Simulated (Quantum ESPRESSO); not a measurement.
# Fixed-spin-moment curve of MnPt

Wanted: E(M) for MnPt from a parallel start.

Method: PBE; plane waves with GBRV 1.5 PBE potentials, no spin-orbit coupling, in Quantum ESPRESSO 7.5.

**1. Starting point**

It takes space group P4/mmm (No. 123, tetragonal). The conventional cell has a = 2.830 Å, b = 2.830 Å, c = 3.660 Å, α = 90.00°, β = 90.00°, γ = 90.00°. Nearest to Mn lie 8 Pt at 2.71 Å and 4 Mn at 2.83 Å. Nearest to Pt lie 8 Mn at 2.71 Å and 4 Pt at 2.83 Å. Farther neighbours are not listed.

The cell comes from the Crystallography Open Database.

**2. No moment imposed**

ASE passes magmoms on as starting_magnetization. pw.x reads values of 1 or more as Bohr magnetons; where all are smaller, it reads them as fractions of the valence charge.

Contents of pw.py:

```python
from ase import Atoms
from ase.calculators.espresso import Espresso, EspressoProfile

atoms = Atoms(['Mn', 'Pt'],
    cell=[[2.83, 0.0, 0.0],
         [0.0, 2.83, 0.0],
         [0.0, 0.0, 3.66]],
    scaled_positions=[[0.0, 0.0, 0.0],
         [0.5, 0.5, 0.5]],
    pbc=True,
    magmoms=[3.5, 0.0])
input_data = {
    'control': {'calculation': 'scf', 'prefix': 'pwscf', 'outdir': './tmp', 'disk_io': 'nowf', 'tprnfor': True, 'tstress': True},
    'system': {'ecutwfc': 40.0, 'ecutrho': 280.0, 'nbnd': 24, 'occupations': 'smearing', 'smearing': 'fd', 'degauss': 0.00367493, 'nspin': 2},
    'electrons': {'conv_thr': 4e-09, 'electron_maxstep': 150, 'mixing_beta': 0.3},
}
atoms.calc = Espresso(
    profile=EspressoProfile(command='mpirun -n 2 pw.x -nk 2', pseudo_dir='pseudo'),
    pseudopotentials={'Mn': 'mn_pbe_v1.5.uspp.F.UPF', 'Pt': 'pt_pbe_v1.4.uspp.F.UPF'},
    input_data=input_data,
    kpts=(10, 10, 10),
    koffset=(0, 0, 0))
energy = atoms.get_potential_energy(force_consistent=True)
print(f'free energy: {energy:.6f} eV')
print('site moments (muB):', atoms.get_magnetic_moments().round(3))
```

The run is started by

```bash
$ OMP_NUM_THREADS=1 python3 pw.py > pw.log
```

The program printed:

```text
free energy: -5740.950012 eV
site moments (muB): [3.774 0.387]

--- espresso.pwo ---
Program PWSCF v.7.5 starts

Warning: card &CELL ignored
Warning: card &FCP ignored
Warning: card &RISM ignored

     Message from routine setup:
     using ibrav=0 with symmetry is DISCOURAGED, use correct ibrav instead

     K-points division:     npool     =       2
     Subspace diagonalization in iterative solution of the eigenvalue problem:

     G-vector sticks info
     --------------------
     sticks:   dense  smooth     PW     G-vecs:    dense   smooth      PW
     Sum         641     357    121                15733     6759    1257

     Using Slab Decomposition

     bravais-lattice index     =            0
     lattice parameter (alat)  =       5.3479  a.u.
     unit-cell volume          =     197.8111 (a.u.)^3
     number of atoms/cell      =            2
     number of atomic types    =            2
     number of electrons       =        31.00
     number of Kohn-Sham states=           24
     kinetic-energy cutoff     =      40.0000  Ry
     charge density cutoff     =     280.0000  Ry
     scf convergence threshold =      4.0E-09
     mixing beta               =       0.3000
     number of iterations used =            8  plain     mixing
     Exchange-correlation=  SLA  PW   PBX  PBC
                           (   1   4   3   4   0   0   0)

     celldm(1)=   5.347925  celldm(2)=   0.000000  celldm(3)=   0.000000
     celldm(4)=   0.000000  celldm(5)=   0.000000  celldm(6)=   0.000000

     crystal axes: (cart. coord. in units of alat)
               a(1) = (   1.000000   0.000000   0.000000 )
               a(2) = (   0.000000   1.000000   0.000000 )
               a(3) = (   0.000000   0.000000   1.293286 )

     reciprocal axes: (cart. coord. in units 2 pi/alat)
               b(1) = (  1.000000  0.000000  0.000000 )
               b(2) = (  0.000000  1.000000  0.000000 )
               b(3) = (  0.000000  0.000000  0.773224 )

     PseudoPot. # 1 for Mn read from file:
     mn_pbe_v1.5.uspp.F.UPF
     Pseudo is Ultrasoft + core correction, Zval = 15.0
     Generated by new atomic code, or converted to UPF format
     Using radial grid of  859 points,  6 beta functions with:
                l(1) =   0
                l(2) =   0
                l(3) =   1
                l(4) =   1
                l(5) =   2
                l(6) =   2
     Q(r) pseudized with  8 coefficients,  rinner =    0.950   0.950   0.950
                                                       0.950   0.950

     PseudoPot. # 2 for Pt read from file:
     pt_pbe_v1.4.uspp.F.UPF
     Pseudo is Ultrasoft + core correction, Zval = 16.0
     Generated by new atomic code, or converted to UPF format
     Using radial grid of  985 points,  6 beta functions with:
                l(1) =   0
                l(2) =   0
                l(3) =   1
                l(4) =   1
                l(5) =   2
                l(6) =   2
     Q(r) pseudized with  8 coefficients,  rinner =    1.300   1.300   1.300
                                                       1.300   1.300

     atomic species   valence    mass     pseudopotential
     Mn               15.00    54.93804     Mn( 1.00)
     Pt               16.00   195.08400     Pt( 1.00)

     Starting magnetic structure
     atomic species   magnetization
     Mn              0.233
     Pt              0.000

     16 Sym. Ops., with inversion, found

   Cartesian axes

     site n.     atom                  positions (alat units)
         1        Mn     tau(   1) = (   0.0000000   0.0000000   0.0000000  )
         2        Pt     tau(   2) = (   0.5000000   0.5000000   0.6466431  )

     number of k points=   126  Fermi-Dirac smearing, width (Ry)=  0.0037

     Number of k-points >= 100: set verbosity='high' to print them.

     Dense  grid:    15733 G-vectors     FFT dimensions: (  30,  30,  40)

     Smooth grid:     6759 G-vectors     FFT dimensions: (  24,  24,  27)

     Check: negative core charge=   -0.000034
     Generating pointlists ...
     new r_m :   0.3953 (alat units)  2.1138 (a.u.) for type    1
     new r_m :   0.3953 (alat units)  2.1138 (a.u.) for type    2

     Initial potential from superposition of free atoms

     starting charge      29.9999, renormalised to      31.0000

     negative rho (up, down):  9.274E-02 9.291E-02
     Starting wfcs are   25 randomized atomic wfcs

     Self-consistent Calculation

     iteration #  1     ecut=    40.00 Ry     beta= 0.30
     Davidson diagonalization with overlap
     ethr =  1.00E-02,  avg # of iterations =  4.3

     negative rho (up, down):  8.785E-02 8.788E-02

     total energy              =    -421.59344313 Ry
     estimated scf accuracy    <       2.35917043 Ry

     total magnetization       =     2.44 Bohr mag/cell
     absolute magnetization    =     2.66 Bohr mag/cell

     iteration #  2     ecut=    40.00 Ry     beta= 0.30
     Davidson diagonalization with overlap
     ethr =  7.61E-03,  avg # of iterations =  2.0

     negative rho (up, down):  8.786E-02 8.749E-02

     total energy              =    -421.70099239 Ry
     estimated scf accuracy    <       0.98805041 Ry

     total magnetization       =     3.26 Bohr mag/cell
     absolute magnetization    =     3.29 Bohr mag/cell

     iteration #  3     ecut=    40.00 Ry     beta= 0.30
     Davidson diagonalization with overlap
     ethr =  3.19E-03,  avg # of iterations =  1.8

     negative rho (up, down):  8.683E-02 8.610E-02

     total energy              =    -421.81559581 Ry
     estimated scf accuracy    <       1.16268270 Ry

     total magnetization       =     2.84 Bohr mag/cell
     absolute magnetization    =     2.94 Bohr mag/cell

     [... further iterations left out ...]

     iteration # 10     ecut=    40.00 Ry     beta= 0.30
     Davidson diagonalization with overlap
     ethr =  1.16E-07,  avg # of iterations =  1.0

     negative rho (up, down):  8.725E-02 8.349E-02

     total energy              =    -421.95207662 Ry
     estimated scf accuracy    <       0.00001977 Ry

     total magnetization       =     4.24 Bohr mag/cell
     absolute magnetization    =     4.34 Bohr mag/cell

     iteration # 11     ecut=    40.00 Ry     beta= 0.30
     Davidson diagonalization with overlap
     ethr =  6.38E-08,  avg # of iterations =  1.3

     negative rho (up, down):  8.726E-02 8.349E-02

     total energy              =    -421.95207975 Ry
     estimated scf accuracy    <       0.00000092 Ry

     total magnetization       =     4.24 Bohr mag/cell
     absolute magnetization    =     4.34 Bohr mag/cell

     iteration # 12     ecut=    40.00 Ry     beta= 0.30
     Davidson diagonalization with overlap
     ethr =  2.97E-09,  avg # of iterations =  2.1

     negative rho (up, down):  8.726E-02 8.349E-02

     total energy              =    -421.95208003 Ry
     estimated scf accuracy    <       0.00000011 Ry

     total magnetization       =     4.24 Bohr mag/cell
     absolute magnetization    =     4.34 Bohr mag/cell

     iteration # 13     ecut=    40.00 Ry     beta= 0.30
     Davidson diagonalization with overlap
     ethr =  3.60E-10,  avg # of iterations =  2.1

     negative rho (up, down):  8.726E-02 8.349E-02

     Magnetic moment per site  (integrated on atomic sphere of radius R)
     atom   1 (R=0.395)  charge= 13.6072  magn=  3.7736
     atom   2 (R=0.395)  charge= 13.8957  magn=  0.3868

     End of self-consistent calculation

     Number of k-points >= 100: set verbosity='high' to print the bands.

     the Fermi energy is    18.9211 ev

!    total energy              =    -421.95208008 Ry
     estimated scf accuracy    <          2.0E-09 Ry
     smearing contrib. (-TS)   =      -0.00058928 Ry
     internal energy E=F+TS    =    -421.95149081 Ry

     The total energy is F=E-TS. E is the sum of the following terms:
     one-electron contribution =    -119.07188387 Ry
     hartree contribution      =      81.00454192 Ry
     xc contribution           =     -83.64467954 Ry
     ewald contribution        =    -300.23946933 Ry

     total magnetization       =     4.24 Bohr mag/cell
     absolute magnetization    =     4.34 Bohr mag/cell

     convergence has been achieved in  13 iterations

     negative rho (up, down):  8.726E-02 8.349E-02

     Forces acting on atoms (cartesian axes, Ry/au):

     atom    1 type  1   force =     0.00000000    0.00000000    0.00000000
     atom    2 type  2   force =     0.00000000    0.00000000    0.00000000

     Total force =     0.000000     Total SCF correction =     0.000000

     Computing stress (Cartesian axis) and pressure

     negative rho (up, down):  8.726E-02 8.349E-02
          total   stress  (Ry/bohr**3)                   (kbar)     P=       40.88
   0.00040122   0.00000000   0.00000000           59.02        0.00        0.00
   0.00000000   0.00040122   0.00000000            0.00       59.02        0.00
   0.00000000   0.00000000   0.00003117            0.00        0.00        4.59

=------------------------------------------------------------------------------=
   JOB DONE.
=------------------------------------------------------------------------------=
```

It took 43 s on 2 MPI ranks of Arm Neoverse V2, shared host; peak memory 0.32 GiB.

Spin moment in the atom's sphere by atom:

```csv
atom,spin moment in the atom's sphere (μB)
Mn1,3.77
Pt2,0.39
```

Numbers from this step:

* smearing term TS: 0.008017 eV
* pressure: 4.088 GPa
* magnetization: 4.242 μB
* absolute magnetization: 4.342 μB
* final state: ferromagnetic

**3. Moment fixed at 0 μB**

The two spin channels are filled to separate Fermi energies, so that the total moment meets the target. Half of the up one less the down one is the slope dE/dM.

pw.py, as its differences from that of step 2:

```diff
@@ -10,6 +10,6 @@
     pbc=True,
-    magmoms=[3.5, 0.0])
+    magmoms=[0.175, 0.0])
 input_data = {
     'control': {'calculation': 'scf', 'prefix': 'pwscf', 'outdir': './tmp', 'disk_io': 'nowf', 'tprnfor': True, 'tstress': True},
-    'system': {'ecutwfc': 40.0, 'ecutrho': 280.0, 'nbnd': 24, 'occupations': 'smearing', 'smearing': 'fd', 'degauss': 0.00367493, 'nspin': 2},
+    'system': {'ecutwfc': 40.0, 'ecutrho': 280.0, 'nbnd': 26, 'occupations': 'smearing', 'smearing': 'fd', 'degauss': 0.00367493, 'nspin': 2, 'tot_magnetization': 0.0},
     'electrons': {'conv_thr': 4e-09, 'electron_maxstep': 150, 'mixing_beta': 0.3},
```

Contents of espresso.pwi:

```
&CONTROL
   calculation      = 'scf'
   tstress          = .true.
   tprnfor          = .true.
   outdir           = './tmp'
   prefix           = 'pwscf'
   disk_io          = 'nowf'
   pseudo_dir       = 'pseudo'
/
&SYSTEM
   nbnd             = 26
   tot_magnetization = 0.0
   ecutwfc          = 40.0
   ecutrho          = 280.0
   occupations      = 'smearing'
   degauss          = 0.00367493
   smearing         = 'fd'
   nspin            = 2
   starting_magnetization(1) = 0.175
   starting_magnetization(2) = 0.0
   ntyp             = 2
   nat              = 2
   ibrav            = 0
/
&ELECTRONS
   electron_maxstep = 150
   conv_thr         = 4e-09
   mixing_beta      = 0.3
/
&IONS
/
&CELL
/
&FCP
/
&RISM
/
ATOMIC_SPECIES
Mn  54.938044 mn_pbe_v1.5.uspp.F.UPF
Pt  195.084 pt_pbe_v1.4.uspp.F.UPF

K_POINTS automatic
10 10 10  0 0 0

CELL_PARAMETERS angstrom
2.83000000000000 0.00000000000000 0.00000000000000
0.00000000000000 2.83000000000000 0.00000000000000
0.00000000000000 0.00000000000000 3.66000000000000

ATOMIC_POSITIONS angstrom
Mn  0.0000000000 0.0000000000 0.0000000000  
Pt  1.4150000000 1.4150000000 1.8300000000
```

The run is started by

```bash
$ OMP_NUM_THREADS=1 python3 pw.py > pw.log
```

The program printed:

```text
     [... lines left out ...]
free energy: -5739.974104 eV
site moments (muB): [ 0. -0.]
--- espresso.pwo ---
Program PWSCF v.7.5 starts
     [... lines left out ...]
     number of atoms/cell      =            2
     [... lines left out ...]
     number of electrons       =        31.00 (up:  15.50, down:  15.50)
     number of Kohn-Sham states=           26
     kinetic-energy cutoff     =      40.0000  Ry
     charge density cutoff     =     280.0000  Ry
     scf convergence threshold =      4.0E-09
     [... lines left out ...]
     16 Sym. Ops., with inversion, found
     [... lines left out ...]
     number of k points=   126  Fermi-Dirac smearing, width (Ry)=  0.0037
     [... lines left out ...]
     iteration # 27     ecut=    40.00 Ry     beta= 0.30
     [... lines left out ...]
     Magnetic moment per site  (integrated on atomic sphere of radius R)
     atom   1 (R=0.395)  charge= 13.6526  magn=  0.0001
     atom   2 (R=0.395)  charge= 13.8103  magn= -0.0001
     [... lines left out ...]
     the spin up/dw Fermi energies are    18.7562   18.7559 ev
!    total energy              =    -421.88035217 Ry
     estimated scf accuracy    <          2.2E-09 Ry
     smearing contrib. (-TS)   =      -0.00308359 Ry
     [... lines left out ...]
     total magnetization       =    -0.00 Bohr mag/cell
     absolute magnetization    =     0.00 Bohr mag/cell
     convergence has been achieved in  27 iterations
     [... lines left out ...]
     Total force =     0.000000     Total SCF correction =     0.000000
     [... lines left out ...]
          total   stress  (Ry/bohr**3)                   (kbar)     P=     -211.99
     [... lines left out ...]
```

Elapsed: 94 s, on 2 MPI ranks; peak memory 0.33 GiB; 3.1 min of CPU time.

This step gave:

- magnetization: 0 μB
- absolute magnetization: 0 μB
- half the difference of the two Fermi energies: 0.1 meV
- largest moment: 0 μB

(Part 1 of 2 ends here.)

[Logs and program files are shortened in this print: banners, set-up blocks, solver, clock and traceback lines can be left out without a mark of their own.]

[Logs are printed without paths, hosts, clocks, repeated set-up lines and the standing remarks that a program may print on its own settings, such as how far it seeks lower states.]

[Hosts, paths, dates, database ids (printed as entryN), source tags and the programs' standing remarks are cut or masked in the printed files.]

[Where a cell is said to come from a database of computed structures, the database is the Materials Project.]
